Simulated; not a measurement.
# The complex V_Zn-H1 in ZnSe (F-43m) at charge −1, part 2 of 2

Wanted: the geometry of V_Zn-H1 at charge −1 in ZnSe (F-43m), and the states that it brings. We take a cell of 64 host atoms with 1 Zn taken out and 1 H put in.

Plane-wave PAW DFT, LDA; relaxation and single points of a defect supercell at fixed charge in a uniform background.

So far. Step 2 (Relaxing the atoms, LDA): Neighbours of the added atoms: H64: Se8 1.50, Se53 2.78, Se31 2.78 Å.

### 3. Single point on the relaxed structure

Level of this step: plane-wave PAW DFT, LDA; single point of a charged defect supercell on the structure relaxed with LDA.

Defect states can disperse in a cell of this size, so the energy is taken again at a 2×2×2 shifted mesh, on the relaxed structure. This run also reports how far each state near the gap is spread.

The sampling is now a 2×2×2 shifted mesh.

Input file qm1.point/input.yaml:

```yaml
crystal:
  checkpoint: "../qm1.relax_smeared.run"
  host: checkpoint
total_charge: -1
basis:
  ecutwfc: 420
  xc_grid: 2
hamiltonian:
  xc: lda
kpoints:
  mp_grid: { grid: [2, 2, 2], shift: [0.5, 0.5, 0.5] }
scf:
  occupations: { method: fermi_dirac, width: 0.01 }
  max_iter: 100
output:
  forces: true
  eigenvalues: true
  charged_corrections:
    epsilon: 7.35
    static_epsilon: 9.84
    defect_position: [0.5, 0.5, 0.5]
  eigenstates: { localisation: true }
  populations: true
  band_densities: [{ bands: [v1, v1] }, { bands: [c1, c1] }]
  write_density: true
  write_potential: true
  volumetric_format: npy
checkpoint:
  write: "../qm1.point.run"
  compress: false
  write_wavefunctions: false
  write_every: 100000
```

Started as:

```
$ dft run input.yaml --threads 4 --pin off --max-ram 14131MiB --backend cpu --events-out ev --progress --plain --runs-dir out
```

Numbers of over 12 decimals in the logs are rounded to 6 here.

The program printed:

```text
[...]
Warning: at least one further symmetry operation maps every atom of the structure, as the run holds it, onto an atom to within 2.70e-5 (fractional), and is not used: no operation is sought that the atoms, as the run holds them, miss by more than 2.00e-5, [...]
crystal.checkpoint: the structure is that of <dir>, a `relax` run, at its step 6: its result, under lda at a charge of -1 e; 64 atoms read, 0 with a starting moment; no density is read with it (checkpoint.read); crystal.structure_sha256 for this input is
[...]
Crystal: 64 atoms, lattice volume = 1379.774 Å³
Basis set: ecut = 420 eV, 27081 PW (Γ), exchange–correlation on 150×150×150 points (8 copies of the dense FFT grid, shifted against one another)
Bands: 532, of which v1, the nominal top of the filled ones, is band 443 counted from 1 (442 counted from 0)
Symmetry: 1 space group operations
[...]
k-points: 4 of 8 (time reversal used)
[...]
SCF iter   1: F=—  HF=-272947.336746 eV  |F-HF|=—  |Δ(HF+E_count)|=         —  Δρ=9.51e-3  dr2=6.99e-1  ethr=1.77e-3  ⟨swp⟩=6.0  Hψ=8272  notcnv=0  defer=45
[...]
SCF iter   9: F=-272947.066399 eV  HF=-272947.066399 eV  |F-HF|=1.04e-8  |Δ(HF+E_count)|=   1.64e-7  Δρ=2.75e-6  dr2=8.70e-8  ethr=1.13e-11  ⟨swp⟩=15.0  Hψ=20231  notcnv=0
SCF 1 converged in 9 iterations: F = -272947.066399 eV  dr2 = 8.70e-8
[...]
SCF converged after 9 iterations
Free energy (F): -272947.066399 eV
[...]
Internal energy: -272947.066399 eV  (E = F + TS)
E sigma→0 (E₀):  -272947.066399 eV
Fermi energy:    8.189517 eV
[...]
--- Forces (eV/Å), atoms counted from 1 ---
  atom   1  Zn     0.00051808     0.00053217    -0.00053118
  atom   2  Zn     0.00661640    -0.00221773     0.00220093
  [... 5 atoms left out ...]
  atom   8  Se    -0.03849605    -0.03864584     0.03868748
  [... 22 atoms left out ...]
  atom  31  Se     0.05542388    -0.03535900     0.03532516
  [... 14 atoms left out ...]
  atom  46  Se    -0.03553708    -0.03516081    -0.05545445
  [... 3 atoms left out ...]
  atom  50  Zn    -0.01062643    -0.01268844    -0.00969664
  atom  51  Zn     0.00975396    -0.01258960     0.01057243
  [... 1 atom left out ...]
  atom  53  Se    -0.03533330     0.05556155     0.03539198
  [... 3 atoms left out ...]
  atom  57  Zn     0.00596412     0.00943842    -0.00936051
  atom  58  Zn     0.00940816     0.00943031    -0.00600092
  atom  59  Zn     0.00943037     0.00592306    -0.00940007
  [... 4 atoms left out ...]
  atom  64  H      0.08494445     0.08518236    -0.08489618
  max |Σ_I F_I| component: 3.04e-6 eV/Å
--- Charged-cell corrections in eV (Makov–Payne, q = -1.000 e, ε = 7.350 of the electrons, 9.840 with the ions) ---
[...]
E_corr1          = +0.249653  (monopole, q²α_M/2εL)
  F Makov-Payne    = n/a  (the rows are of the electrons' constant alone; dft place-levels tells what screens the charge)
[...]
--- Band table (eV) ---
[...]
[... further k-points left out ...]
--- Löwdin populations: 64 sites ---
  site symbol       q [e]
     0     Zn     10.7665
     1     Zn     10.7668
  [... 5 atoms left out ...]
     7     Se     16.6136
  [... 22 atoms left out ...]
    30     Se     16.9884
  [... 14 atoms left out ...]
    45     Se     16.9884
  [... 3 atoms left out ...]
    49     Zn     10.7749
    50     Zn     10.7749
  [... 1 atom left out ...]
    52     Se     16.9884
  [... 3 atoms left out ...]
    56     Zn     10.7734
    57     Zn     10.7734
    58     Zn     10.7734
  [... 4 atoms left out ...]
    63      H      0.8502
  spilling = 0.007465 (of n_electrons = 886.000000)
--- Band densities, each state counted as filled ---
  window                                       electrons  max residual (eV)  cut levels
  bands: [v1, v1]                               2.000000             2.8e-9           1
  bands: [c1, c1]                               2.000000             3.5e-5           0
```

It took 5.4 min on 4 threads of Arm Neoverse V2, shared host; peak memory 8.8 GiB; 21 min of CPU time.

Reading the cycles: dr2 is the Hartree energy of the density residual (eV), the measure of convergence; HF is the Harris–Foulkes estimate of the energy, which meets the free energy F at convergence.

Under LDA at a 2×2×2 shifted mesh the largest force component on this structure is 0.09 eV/Å.

From eigenstates.tsv, first k-point; energies on the run's zero. The participation number counts the atoms that a state is spread over, of 64; bands count from 0.

```
spin  band  energy (eV)  occupation  participation  largest share on  share
both   437        6.335        2.00           33.5              Se22   0.08
both   438        6.535        2.00           41.7              Se16   0.04
both   439        6.639        2.00           30.3              Se53   0.11
both   440        6.639        2.00           30.3              Se46   0.10
both   441        7.018        2.00           22.6              Se53   0.15
both   442        7.018        2.00           22.5              Se46   0.14
both   443        9.356        0.00           60.4              Zn12   0.02
both   444        9.609        0.00           58.4               Zn2   0.03
both   445       10.097        0.00           55.6               Zn1   0.03
both   446       10.159        0.00           59.4              Zn36   0.03
both   447       10.159        0.00           59.4              Zn35   0.03
```

Under LDA at the first k-point of a 2×2×2 shifted mesh, the highest filled state is spread over 23 of 64 atoms, and the lowest empty one, 2.34 eV above it, is spread over 60 of 64 atoms.

Löwdin populations of the atoms near the centre, and their excess over far atoms of the same element, which can also hold differences between inequivalent host sites (the log counts sites from 0):

| atom | distance from the centre (Å) | electrons | excess |
| --- | --- | --- | --- |
| H64 | 1.08 | 0.850 | - |
| Se53 | 2.23 | 16.988 | -0.050 |
| Se46 | 2.24 | 16.988 | -0.050 |
| Se31 | 2.24 | 16.988 | -0.050 |
| Se8 | 2.58 | 16.614 | -0.425 |
| Zn59 | 3.84 | 10.773 | 0.007 |
| Zn58 | 3.84 | 10.773 | 0.007 |
| Zn57 | 3.84 | 10.773 | 0.007 |

Smooth density of the highest filled band in the ac plane at fractional y = 0.500, through the centre, with atoms of Zn within 0.45 Å of it.

Values in units of 1e-2 Å⁻³, 13 rows by 16 columns, each cell a mean:
```
0.4 0.1 0.0 0.0 0.0 0.0 0.0 0.1 0.2 0.0 0.0 0.0 0.0 0.0 0.0 0.2
0.0 0.1 0.1 0.1 0.0 0.1 0.1 0.0 0.0 0.0 0.1 0.0 0.0 0.1 0.1 0.0
0.0 0.0 0.1 0.3 0.5 0.1 0.0 0.0 0.0 0.0 0.1 0.2 0.3 0.1 0.1 0.0
0.0 0.0 0.0 0.3 1.5 0.2 0.1 0.0 0.0 0.0 0.0 0.9 0.9 0.0 0.0 0.0
0.0 0.0 0.0 0.0 0.1 0.2 0.5 0.2 0.2 0.6 0.3 0.0 0.0 0.1 0.1 0.0
0.1 0.0 0.0 0.0 0.0 0.2 0.7 0.3 0.2 0.7 0.5 0.1 0.0 0.0 0.0 0.0
0.6 0.0 0.0 0.0 0.0 0.1 0.2 0.1 0.1 0.2 0.1 0.0 0.0 0.0 0.0 0.3
0.0 0.0 0.1 0.0 0.0 0.0 0.0 0.0 0.3 0.7 0.4 0.1 0.0 0.1 0.0 0.0
0.0 0.0 0.0 0.0 0.0 0.0 0.0 0.0 0.1 0.3 0.3 0.3 0.1 0.1 0.1 0.0
0.0 0.0 0.0 0.3 0.4 0.0 0.0 0.0 0.0 0.0 0.1 0.9 1.4 0.0 0.0 0.0
0.0 0.0 0.0 0.0 0.1 0.0 0.0 0.0 0.0 0.0 0.0 0.0 0.1 0.1 0.1 0.0
0.0 0.1 0.0 0.0 0.0 0.0 0.1 0.0 0.0 0.1 0.1 0.0 0.0 0.1 0.1 0.1
0.7 0.0 0.0 0.0 0.0 0.0 0.0 0.2 0.4 0.0 0.0 0.0 0.0 0.0 0.1 0.4
```
Columns run along a (11.1 Å), rows up along c (11.1 Å). Atoms in or near the plane, at fractional coordinates: Zn at (0.00, 0.00), Zn at (0.25, 0.25), Zn at (0.00, 0.50), Zn at (0.26, 0.75), Zn at (0.50, 0.00), Zn at (0.75, 0.26), Zn at (0.74, 0.74).

Smooth density of the lowest empty band in the ac plane at fractional y = 0.500, through the centre, with atoms of Zn within 0.45 Å of it.

Ten even steps from '_' (-1.27 × 1e-3 Å⁻³) to '@' (3.84 × 1e-3 Å⁻³), each cell a mean:
```
--++##++==--------------++%%##--==%%##++--------------==****==
##**++==----------------==**##%%%%##++==----------------==++**
++====--------==----------==++**++==--------======--------==++
----------==++****++==--------------------++**####++==--------
--------==**%%##****++==----------------++**##%%@@%%++==------
------==++####--::==++==--------------==**##--::++@@##==------
------==++##**==--++++==--------------==****==--++%%**==------
--------==++********====--------------====******##**==--------
======------============--------------======++++++==--------==
%%##++==--------------====------------------------------==++##
##@@%%**==------------========------------------------==**%%%%
__++@@##++--------------========----------------------++##%%::
--##@@**==--------------==++**++==--------------------++##%%==
%%%%**==----------------==++++++======----------------==++##%%
++++==------========--------============------------------==++
----------==**%%%%##++--------------========++++++==----------
--------==##@@@@@@@@##++==------------====**++==++++==--------
------==**@@##....%%@@**==------------==++**--::==##++==------
------==++%%##::==@@@@**==------------==++**++==##%%**==------
--------==**%%%%@@%%**==----------------==++##%%%%**==--------
==--------==++****++--------==++====------==++++++==--------==
**++==--------------------++##%%%%**====------==--------==++**
**##**==----------------++##@@%%%%@@##++==------------==++****
..++##++==------------==**%%**__::%%%%++==------------==****::
```
Columns run along a (11.1 Å), rows up along c (11.1 Å). Atoms in or near the plane, at fractional coordinates: Zn at (0.00, 0.00), Zn at (0.25, 0.25), Zn at (0.00, 0.50), Zn at (0.26, 0.75), Zn at (0.50, 0.00), Zn at (0.75, 0.26), Zn at (0.74, 0.74).

Valence density in the ac plane at fractional y = 0.500, through the centre, with atoms of Zn within 0.45 Å of it. It is the smooth field of the valence electrons, not physical close to the nuclei.

Values in e/Å³, 13 rows by 16 columns, each cell a mean:
```
 6  0  0  0  0  0  0  3  6  0  0  0  0  0  0  3
 0  0  0  0  0  0  0  0  0  0  0  0  0  0  0  0
 0  0  0  2  5  0  0  0  0  0  0  3  3  0  0  0
 0  0  0  4 12  1  0  0  0  0  0  8 10  0  0  0
 0  0  0  0  0  0  0  0  0  0  0  0  0  0  0  0
 2  0  0  0  0  0  0  0  0  0  0  0  0  0  0  1
14  0  0  0  0  0  0  0  0  0  0  0  0  0  0  8
 1  0  0  0  0  0  0  0  0  0  0  0  0  0  0  0
 0  0  0  0  0  0  0  0  0  0  0  1  1  0  0  0
 0  0  0  8 12  0  0  0  0  0  0  8 13  0  0  0
 0  0  0  1  2  0  0  0  0  0  0  1  1  0  0  0
 0  0  0  0  0  0  0  0  0  0  0  0  0  0  0  0
10  0  0  0  0  0  0  5 11  0  0  0  0  0  0  6
```
Columns run along a (11.1 Å), rows up along c (11.1 Å). Atoms in or near the plane, at fractional coordinates: Zn at (0.00, 0.00), Zn at (0.25, 0.25), Zn at (0.00, 0.50), Zn at (0.26, 0.75), Zn at (0.50, 0.00), Zn at (0.75, 0.26), Zn at (0.74, 0.74).

From the caveats of place-levels on the LDA run of this state at a 2×2×2 shifted mesh, each cut to its opening words:

- charge −1: it parts from the run at its places by a charge that spreads by about 3.5 Å along one vector (1.9 Å or more is wide), by its potential at epsilon 7.35, taken [...]
- charge −1: its displacements don't fall off away from the defect: farther atoms stand 0.016 Å off the host's places

### 4. Outcome

```yaml
charge: −1
total_moment: none, the run has no spin polarisation
energy_gained_in_the_first_finished_relaxation_of_this_state_as_set_up: 1.06 eV, from the start as set up
largest_displacement_from_the_places_given_at_the_start: 0.17 Å
atoms_nearest_to_the_centre: H 1.08, Se 2.23, Se 2.24, Se 2.24, Se 2.58, Zn 3.84, Zn 3.84, Zn 3.84, Zn 3.86, Zn 3.87, Zn 3.87, Zn 3.87, Zn 3.87, Zn 3.87 Å
highest_filled_state_at_the_first_k_point: spread over 23 of 64 atoms
lowest_empty_state_at_the_first_k_point: 2.34 eV above it, spread over 60 of 64 atoms
```

In words: At charge −1 the cell relaxes by 1.06 eV from its start (a figure that depends in part on that start) in its first finished relaxation; after the last one (LDA) atoms stand up to 0.17 Å from the places given at the start; at the first k-point the highest filled state is spread over 23 of 64 atoms and the lowest empty one lies 2.34 eV above it. place-levels (LDA) holds charge −1 at 0 μB, and puts (0/−1) at 0.11 eV above the valence top, with a gap of 1.25 eV. The energy fell by 1.057 eV from the randomly displaced start; against the sites as typed, Se31 ends farthest off, by 0.17 Å, once the mean shift is taken out. Against a neutral run at the same places, place-levels reads the difference in charge as wide (3.50 Å where it is widest against the cell, wide from 1.93 Å); the carrier so read can be that of either run. What this leaves open: LDA makes the gap too small and tends to spread out bound carriers.

[Logs are printed without paths, hosts, clocks, repeated set-up lines and the standing remarks that a program may print on its own settings, such as how far it seeks lower states.]

[Hosts, paths, dates, database ids (printed as entryN), source tags and the programs' standing remarks are cut or masked in the printed files.]

[A defect's name tells the site on which it was built; relaxed atoms can leave that site.]

[For some hosts the program warned that the k-mesh of the response run may be too coarse for force constants and the static dielectric constant; such warnings are not shown here.]
